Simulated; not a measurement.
**SnS2 (model structure): what the settings do to the optical spectrum**

Aim: to see which settings the spectrum of SnS2 (model structure) depends on, and what each costs. The cell was made here by substitution or stacking, whether or not such a phase is known.

Calculated with an electronic-structure code; DFT, PBE, plane-wave PAW, default files, scalar-relativistic, independent-particle optical response without local fields.

### Step 1. The starting structure

The cell holds 3 atoms: 1 Sn and 2 S. Cell: a = 3.238 Å, b = 3.238 Å, c = 29.204 Å, α = 90.0°, β = 90.0°, γ = 120.0°. All Ti replaced by Sn in a single layer of TiS2. Vacuum lies along c. The height across the vacuum is the one that the program set for its solve, not the one typed.

Structure file:

```cif
data_structure
_symmetry_space_group_name_H-M 'P 1'
_symmetry_Int_Tables_number 1
_cell_length_a 3.2377
_cell_length_b 3.2377
_cell_length_c 29.2041
_cell_angle_alpha 90.000
_cell_angle_beta 90.000
_cell_angle_gamma 120.000
_cell_volume 265.12
loop_
_atom_site_label
_atom_site_type_symbol
_atom_site_fract_x
_atom_site_fract_y
_atom_site_fract_z
_atom_site_occupancy
Sn1 Sn 0.00000 0.00000 0.32269 1
S2 S 0.33333 0.66667 0.27642 1
S3 S 0.66667 0.33333 0.36895 1
```

### Step 2. Relaxation

Spectra hang on bond lengths, so the cell is first brought to its minimum.

This step: DFT, PBE, plane-wave PAW, default files, scalar-relativistic, relaxation.

input.yaml

```yaml
crystal:
  lattice:
    - [3.23771135, 0.0, 0.0]
    - [-1.61885568, 2.80394028, 0.0]
    - [0.0, 0.0, 18.8475]
  atoms:
    - { symbol: Sn, position: [0.0, 0.0, 0.5] }
    - { symbol: S, position: [0.33333333, 0.66666667, 0.42831817] }
    - { symbol: S, position: [0.66666667, 0.33333333, 0.57168183] }
  periodic: [true, true, false]
kpoints:
  mp_grid: { grid: [9, 9, 1] }
scf:
  occupations: { method: fermi_dirac, width: 0.05 }
hamiltonian:
  xc: pbe
  pseudopotentials: { kind: paw }
output:
  forces: true
  stress: true
relax:
  f_tol: 0.02
  max_steps: 50
  cell: {}
```

Command:

```console
$ dft run input.yaml --threads 4 --pin off --max-ram 8192MiB --backend cpu --events-out ev --progress --plain --runs-dir out
```

Numbers of over 12 decimals in the logs are rounded to 6 here.

Output:

```text
[...]
F+E_penalty+E_count = -7829.47776992 eV   max|allowed force component| = 6.943e-4 eV/Å   (the final SCF, on the basis selected at the relaxed cell)
  cell:  # Å, volume = 346.3563 Å³
    - [3.700619, 3.2994810340313794e-9, 0]
    - [-1.850310, 3.204830, 0]
    - [0, 0, 29.204093]
  atoms:
    - { symbol: Sn, position: [0, 0, 0.322686] }
    - { symbol: S, position: [0.333333, 0.666667, 0.272052] }
    - { symbol: S, position: [0.666667, 0.333333, 0.373320] }
[key lines of the parts left out:]
SCF converged after 6 iterations
Free energy (F): -7829.477770 eV
Fermi energy:    -6.001797 eV
P = ½ c Tr σ = 0.0146 N/m
```

It took 10 s on 4 threads of Arm Neoverse V2, shared host; peak memory 0.58 GiB.

With the open boundary the program solves in a cell lengthened to 29.2 Å along the normal; volumes below are of that cell.

Relaxation path:

```csv
step,energy less that of the first step (eV),largest force component (eV/Å),volume (Å³)
1,0.0000,5.7247,265.12
2,-1.9864,0.8956,279.75
3,-2.6165,0.5769,307.23
4,-2.8660,0.1541,334.03
5,-2.8860,0.0294,343.51
6,-2.8865,0.0064,345.49
7*,-2.8993,0.0141,345.49
8,-2.8994,0.0007,346.36
9*,-2.8994,0.0007,346.36
```

Relaxation steps marked * repeat the geometry before them on a plane-wave basis chosen anew for their cell, so energy and pressure can jump there.

Forces are held to the 12 operations that the run works with; a distortion that breaks them can't arise in this run.

```csv
cell as run,before,after,change
a (Å),3.238,3.701,+14.3 %
b (Å),3.238,3.701,+14.3 %
```

The atoms that moved most (Å, along periodic axes as changes of fractional coordinates times the final cell, across vacuum about the mean position):

```csv
atom,dx,dy,dz,length
S2,0.000,0.000,-0.128,0.128
S3,0.000,0.000,0.128,0.128
```

The relaxed structure:

```
Sn S
1.0
     3.70062    0.00000    0.00000
    -1.85031    3.20483    0.00000
     0.00000    0.00000   29.20409
Sn S
1 2
Direct
  0.00000 0.00000 0.32269
  0.33333 0.66667 0.27205
  0.66667 0.33333 0.37332
```

The relaxation ends with a largest force component of 6.9e-4 eV/Å.

### Step 3. Spectrum

The spectrum is a sum over vertical transitions between filled and empty bands at the fixed density, so many empty bands are needed.

This step: DFT, PBE, plane-wave PAW, default files, scalar-relativistic, independent-particle optical response without local fields.

input.yaml

```yaml
crystal:
  lattice:
    - [3.7006189972, 3.3e-09, 0.0]
    - [-1.8503095014, 3.2048300596, 0.0]
    - [0.0, 0.0, 17.96]
  atoms:
    - { symbol: Sn, position: [0.0, 0.0, 0.5] }
    - { symbol: S, position: [0.3333333333, 0.6666666667, 0.4176662283] }
    - { symbol: S, position: [0.6666666667, 0.3333333333, 0.5823337717] }
kpoints:
  mp_grid: { grid: [8, 8, 1] }
scf:
  occupations: { method: fixed }
hamiltonian:
  xc: pbe
  pseudopotentials: { kind: paw }
output:
  optics:
    e_range: [0, 20]
    de: 0.05
    sigma: 0.15
    nscf_kmesh: { grid: [15, 15, 1] }
    bands: { spectra_wanted_up_to: 20 }
```

Output:

```text
[...]
Crystal: 3 atoms, lattice volume = 213.003 Å³
Basis set: ecut = 420 eV, 4177 PW (Γ)
Bands: 17, of which v1, the nominal top of the filled ones, is band 13 counted from 1 (12 counted from 0)
[...]
k-points: 10 of 64
[...]
SCF 1 converged in 9 iterations: F = -7829.477458 eV  dr2 = 5.08e-12
[...]
SCF converged after 9 iterations
Free energy (F): -7829.477458 eV
[...]
Fermi energy:    -2.635284 eV
[...]
(head of the table of spectra)
# eps_inf(xx yy zz) = 3.573511 3.573511 2.879970
# eps_inf_bands = all
# eps_inf_summed_bands(xx yy zz) = 3.555243 3.555243 2.861498
# eps_inf_completed(xx yy zz) = 3.573511 3.573511 2.879970
# k_sum = mesh_cells
# eps2_relative_error = 0.0010
# eps_inf_relative_error = 0.0040
# f_sum_n_eff(xx yy zz) = 17.986934 17.986934 17.907757 of n_electrons = 26.000000
# f_sum_n_eff_momentum_only(xx yy zz) = 18.344483 18.344483 18.345513
# n_bands = 77
# n_bands_set_by = photon_energy
# valid_up_to_ev = 26.102757
# evaluated_top_ev = 51.050000
# all_electron_strengths = true
# band_completion = completed
# lanczos_steps = 5
# wanted_up_to_ev = 20.000000
# change_inside_cells = 0.0005 (estimated)
```

The job ended after 18 s (4 threads; peak memory 1.1 GiB; 67 s of CPU time).

This step gave:

| Quantity | Value |
| --- | --- |
| static polarisability along x | 3.678 Å |
| onset (0.5 % absorbance, or the direct gap if higher) | 2.085 eV |
| strongest absorbance peak | 5.108 eV |
| peak absorbance | 23.29 % |
| least direct gap on the mesh | 1.823 eV |
| bands summed | 77 |
| spectra valid up to | 26.10 eV |
| program's estimate of the k-sum error in Im epsilon | 0.1 % |
| electrons in the f-sum | 17.99 |

The absorbance of the free sheet, E ∥ x or y has structure finer than the step of the table below, so its rows give means over 0.5 eV, whole bins alone (the curve runs from 0 to 20 eV). Peaks (eV: height): 3.95: 20.2, 5.10: 23.3, 6.50: 16.8, 8.90: 13.3.

Absorbance of the free sheet, E ∥ x or y against photon energy; means over each step:

```csv
photon energy (eV),"absorbance of the free sheet, E ∥ x or y (%)"
1.0,0
1.5,0.00358
2.0,0.359
2.5,1.37
3.0,4.31
3.5,6.04
4.0,16.9
4.5,12.1
5.0,18.9
5.5,17.5
6.0,13.5
6.5,15.9
7.0,13.0
7.5,7.18
8.0,5.93
8.5,8.52
9.0,12.1
9.5,9.06
10.0,7.81
10.5,5.35
11.0,4.64
11.5,5.13
12.0,4.63
12.5,4.30
13.0,4.10
13.5,3.52
14.0,2.99
14.5,2.44
15.0,2.35
15.5,2.32
16.0,1.75
16.5,1.43
17.0,1.46
17.5,1.59
18.0,1.42
18.5,1.30
19.0,0.980
19.5,0.956
```

### Step 4. Functional LDA

The cell stays as it is, so only the potential changes with the functional.

This step: DFT, LDA, plane-wave PAW, default files, scalar-relativistic, independent-particle optical response without local fields.

input.yaml, as its differences from that of step 3:

```diff
@@ -14,3 +14,3 @@
 hamiltonian:
-  xc: pbe
+  xc: lda
   pseudopotentials: { kind: paw }
```

Output:

```text
[...]
Crystal: 3 atoms, lattice volume = 213.003 Å³
Basis set: ecut = 420 eV, 4177 PW (Γ)
Bands: 17, of which v1, the nominal top of the filled ones, is band 13 counted from 1 (12 counted from 0)
[...]
k-points: 10 of 64
[...]
SCF 1 converged in 9 iterations: F = -7619.624384 eV  dr2 = 6.53e-12
[...]
SCF converged after 9 iterations
Free energy (F): -7619.624384 eV
[...]
Fermi energy:    -2.808169 eV
[...]
(head of the table of spectra)
# eps_inf(xx yy zz) = 3.785264 3.785264 2.956428
# eps_inf_bands = all
# eps_inf_summed_bands(xx yy zz) = 3.767141 3.767141 2.938087
# eps_inf_completed(xx yy zz) = 3.785264 3.785264 2.956428
# k_sum = mesh_cells
# eps2_relative_error = 0.0011
# eps_inf_relative_error = 0.0040
# f_sum_n_eff(xx yy zz) = 18.091497 18.091497 18.007628 of n_electrons = 26.000000
# f_sum_n_eff_momentum_only(xx yy zz) = 18.455522 18.455522 18.460440
# n_bands = 77
# n_bands_set_by = photon_energy
# valid_up_to_ev = 26.136263
# evaluated_top_ev = 51.050000
# all_electron_strengths = true
# band_completion = completed
# lanczos_steps = 5
# wanted_up_to_ev = 20.000000
# change_inside_cells = 0.0005 (estimated)
```

The job ended after 18 s (4 threads; peak memory 1.1 GiB).

Read-outs, printed or worked out from the files:

* static polarisability along x: 3.981 Å
* onset (0.5 % absorbance, or the direct gap if higher): 1.892 eV
* strongest absorbance peak: 4.914 eV
* peak absorbance: 23.34 %
* least direct gap on the mesh: 1.651 eV
* spectra valid up to: 26.14 eV
* program's estimate of the k-sum error in Im epsilon: 0.11 %
* electrons in the f-sum: 18.09

The absorbance of the free sheet has structure finer than the step of the table below, so its rows give means over 0.5 eV, whole bins alone (the curve runs from 0 to 20 eV). Peaks (eV: height): base run 3.95: 20.2, 5.10: 23.3, 6.50: 16.8, 8.90: 13.3; functional LDA 3.85: 20.6, 4.90: 23.3, 6.30: 17.0, 8.80: 13.4.

The runs together. The absorbance of the free sheet by photon energy; means over each step:

```csv
photon energy (eV),base run (%),functional LDA (%)
1.0,0,0
1.5,0.00358,0.0426
2.0,0.359,0.697
2.5,1.37,2.30
3.0,4.31,4.93
3.5,6.04,9.07
4.0,16.9,16.3
4.5,12.1,13.4
5.0,18.9,20.3
5.5,17.5,15.8
6.0,13.5,13.4
6.5,15.9,16.0
7.0,13.0,10.7
7.5,7.18,6.25
8.0,5.93,6.03
8.5,8.52,9.57
9.0,12.1,11.4
9.5,9.06,8.64
10.0,7.81,7.27
10.5,5.35,5.15
11.0,4.64,4.43
11.5,5.13,4.99
12.0,4.63,4.56
12.5,4.30,4.13
13.0,4.10,3.96
13.5,3.52,3.31
14.0,2.99,2.80
14.5,2.44,2.36
15.0,2.35,2.22
15.5,2.32,2.24
16.0,1.75,1.71
16.5,1.43,1.37
17.0,1.46,1.45
17.5,1.59,1.50
18.0,1.42,1.38
18.5,1.30,1.24
19.0,0.980,0.936
19.5,0.956,0.916
```

The static polarisability goes from 3.68 to 3.98 Å, the least direct gap goes from 1.82 to 1.65 eV, the onset goes from 2.09 to 1.89 eV and the strongest peak goes from 5.11 to 4.91 eV, at about the same cost.

### Step 5. Coarser mesh, 9×9×1

A change of the response mesh tests the sum over the zone.

This step: DFT, PBE, plane-wave PAW, default files, scalar-relativistic, independent-particle optical response without local fields.

input.yaml, as its differences from that of step 4:

```diff
@@ -14,3 +14,3 @@
 hamiltonian:
-  xc: lda
+  xc: pbe
   pseudopotentials: { kind: paw }
@@ -21,3 +21,3 @@
     sigma: 0.15
-    nscf_kmesh: { grid: [15, 15, 1] }
+    nscf_kmesh: { grid: [9, 9, 1] }
     bands: { spectra_wanted_up_to: 20 }
```

Output:

```text
[...]
Crystal: 3 atoms, lattice volume = 213.003 Å³
Basis set: ecut = 420 eV, 4177 PW (Γ)
Bands: 17, of which v1, the nominal top of the filled ones, is band 13 counted from 1 (12 counted from 0)
[...]
k-points: 10 of 64
[...]
SCF 1 converged in 9 iterations: F = -7829.477458 eV  dr2 = 5.08e-12
[...]
SCF converged after 9 iterations
Free energy (F): -7829.477458 eV
[...]
Fermi energy:    -2.635284 eV
[...]
(head of the table of spectra)
# eps_inf(xx yy zz) = 3.573297 3.573297 2.879919
# eps_inf_bands = all
# eps_inf_summed_bands(xx yy zz) = 3.555043 3.555043 2.861439
# eps_inf_completed(xx yy zz) = 3.573297 3.573297 2.879919
# k_sum = mesh_cells
# eps2_relative_error = 0.0009
# eps_inf_relative_error = 0.0041
# f_sum_n_eff(xx yy zz) = 17.993464 17.993464 17.912625 of n_electrons = 26.000000
# f_sum_n_eff_momentum_only(xx yy zz) = 18.343497 18.343497 18.346560
# n_bands = 77
# n_bands_set_by = photon_energy
# valid_up_to_ev = 26.095267
# evaluated_top_ev = 51.150000
# all_electron_strengths = true
# band_completion = completed
# lanczos_steps = 5
# wanted_up_to_ev = 20.000000
# change_inside_cells = 0.0009 (estimated)
```

Wall time 11 s (4 threads); peak memory 0.82 GiB.

Read-outs, printed or worked out from the files:

- static polarisability along x: 3.678 Å
- onset (0.5 % absorbance, or the direct gap if higher): 2.085 eV
- strongest absorbance peak: 5.109 eV
- peak absorbance: 23.29 %
- least direct gap on the mesh: 1.853 eV
- spectra valid up to: 26.10 eV
- program's estimate of the k-sum error in Im epsilon: 0.09 %
- electrons in the f-sum: 17.99

The absorbance of the free sheet has structure finer than the step of the table below, so its rows give means over 0.5 eV, whole bins alone (the curve runs from 0 to 20 eV). Peaks (eV: height): base run 3.95: 20.2, 5.10: 23.3, 6.50: 16.8, 8.90: 13.3; coarser mesh, 9×9×1 3.95: 20.2, 5.10: 23.3, 6.50: 16.8, 8.90: 13.3.

The runs together. The absorbance of the free sheet by photon energy; means over each step:

```csv
photon energy (eV),base run (%),"coarser mesh, 9×9×1 (%)"
1.0,0,0
1.5,0.00358,0.00357
2.0,0.359,0.359
2.5,1.37,1.37
3.0,4.31,4.31
3.5,6.04,6.04
4.0,16.9,16.9
4.5,12.1,12.1
5.0,18.9,18.9
5.5,17.5,17.5
6.0,13.5,13.5
6.5,15.9,15.9
7.0,13.0,13.0
7.5,7.18,7.18
8.0,5.93,5.93
8.5,8.52,8.53
9.0,12.1,12.1
9.5,9.06,9.06
10.0,7.81,7.81
10.5,5.35,5.34
11.0,4.64,4.63
11.5,5.13,5.13
12.0,4.63,4.63
12.5,4.30,4.30
13.0,4.10,4.10
13.5,3.52,3.52
14.0,2.99,2.99
14.5,2.44,2.44
15.0,2.35,2.35
15.5,2.32,2.32
16.0,1.75,1.75
16.5,1.43,1.43
17.0,1.46,1.46
17.5,1.59,1.58
18.0,1.42,1.42
18.5,1.30,1.30
19.0,0.980,0.979
19.5,0.956,0.956
```

The static polarisability stays at 3.68 Å, the least direct gap goes from 1.82 to 1.85 eV, the onset stays at 2.09 eV and the strongest peak stays at 5.11 eV, in 65 % of the base run's time.

### Step 6. A changed input

In this try the input is made faulty on purpose, to show what that does.

input.yaml, as its differences from that of step 5:

```diff
@@ -13,2 +13,3 @@
   occupations: { method: fixed }
+  max_iter: 60
 hamiltonian:
@@ -21,3 +22,4 @@
     sigma: 0.15
-    nscf_kmesh: { grid: [9, 9, 1] }
+    nscf_kmesh: { grid: [15, 15, 1] }
     bands: { spectra_wanted_up_to: 20 }
+    wmax: 0.1
```

Output:

```text
Error: YAML parse error: error: line 25 column 5: unknown field `wmax`, expected one of e_range, de, sigma, scheme, scissors, drude_damping, nscf_kmesh, kdotp_interpolation, bands, direct_gap_floor, off_mesh_gap_check, smearing_carriers
  --> <input>:25:5
   |
23 |     nscf_kmesh: { grid: [15, 15, 1] }
24 |     bands: { spectra_wanted_up_to: 20 }
25 |     wmax: 0.1
   |     ^ unknown field `wmax`, expected one of e_range, de, sigma, scheme, scissors, drude_damping, nscf_kmesh, kdotp_interpolation, bands, direct_gap_floor, off_mesh_gap_check, smearing_carriers
```

The job ended after 0.03 s (4 threads; peak memory 0.021 GiB).

The run ended with an error.

The program's message: “Error: YAML parse error: error: line 25 column 5: unknown field `wmax`, expected one of e_range, de, sigma, scheme, scissors, drude_damping, nscf_kmesh, kdotp_interpolation, bands, direct_gap_floor, o …”

The change that led to it: output.optics.wmax = 0.1.

The base run's input doesn't have this fault.

### Step 7. Biaxial strain, x +4.0 %, y +4.0 %

How does the response follow a deformation of the cell?

input.yaml, as its differences from that of step 6:

```diff
@@ -2,4 +2,4 @@
   lattice:
-    - [3.7006189972, 3.3e-09, 0.0]
-    - [-1.8503095014, 3.2048300596, 0.0]
+    - [3.8486437571, 3.4e-09, 0.0]
+    - [-1.9243218815, 3.333023262, 0.0]
     - [0.0, 0.0, 17.96]
@@ -13,3 +13,2 @@
   occupations: { method: fixed }
-  max_iter: 60
 hamiltonian:
@@ -24,2 +23 @@
     bands: { spectra_wanted_up_to: 20 }
-    wmax: 0.1
```

Output:

```text
[...]
Crystal: 3 atoms, lattice volume = 230.384 Å³
Basis set: ecut = 420 eV, 4501 PW (Γ)
Bands: 17, of which v1, the nominal top of the filled ones, is band 13 counted from 1 (12 counted from 0)
[...]
k-points: 10 of 64
[...]
SCF 1 converged in 9 iterations: F = -7829.363254 eV  dr2 = 1.48e-12
[...]
SCF converged after 9 iterations
Free energy (F): -7829.363254 eV
[...]
Fermi energy:    -3.089263 eV
[...]
(head of the table of spectra)
# eps_inf(xx yy zz) = 3.747197 3.747197 2.929393
# eps_inf_bands = all
# eps_inf_summed_bands(xx yy zz) = 3.730743 3.730743 2.912743
# eps_inf_completed(xx yy zz) = 3.747197 3.747197 2.929393
# k_sum = mesh_cells
# eps2_relative_error = 0.0009
# eps_inf_relative_error = 0.0040
# f_sum_n_eff(xx yy zz) = 18.134386 18.134386 18.057378 of n_electrons = 26.000000
# f_sum_n_eff_momentum_only(xx yy zz) = 18.414288 18.414288 18.380801
# n_bands = 81
# n_bands_set_by = photon_energy
# valid_up_to_ev = 25.875954
# evaluated_top_ev = 50.800000
# all_electron_strengths = true
# band_completion = completed
# lanczos_steps = 5
# wanted_up_to_ev = 20.000000
# change_inside_cells = 0.0005 (estimated)
```

Wall time 20 s (4 threads); peak memory 1.1 GiB; 77 s of CPU time.

Numbers from this step:

| Property | Result |
| --- | --- |
| static polarisability along x | 3.926 Å |
| onset (0.5 % absorbance, or the direct gap if higher) | 1.823 eV |
| strongest absorbance peak | 4.933 eV |
| peak absorbance | 22.12 % |
| least direct gap on the mesh | 1.653 eV |
| bands summed | 81 |
| spectra valid up to | 25.88 eV |
| electrons in the f-sum | 18.13 |

The atoms keep their fractional positions in the strained cell; they aren't relaxed.

(Continued in part 2 of 2.)

[Logs are printed without paths, hosts, clocks, repeated set-up lines and the standing remarks that a program may print on its own settings, such as how far it seeks lower states.]

[Hosts, paths, dates, database ids (printed as entryN), source tags and the programs' standing remarks are cut or masked in the printed files.]
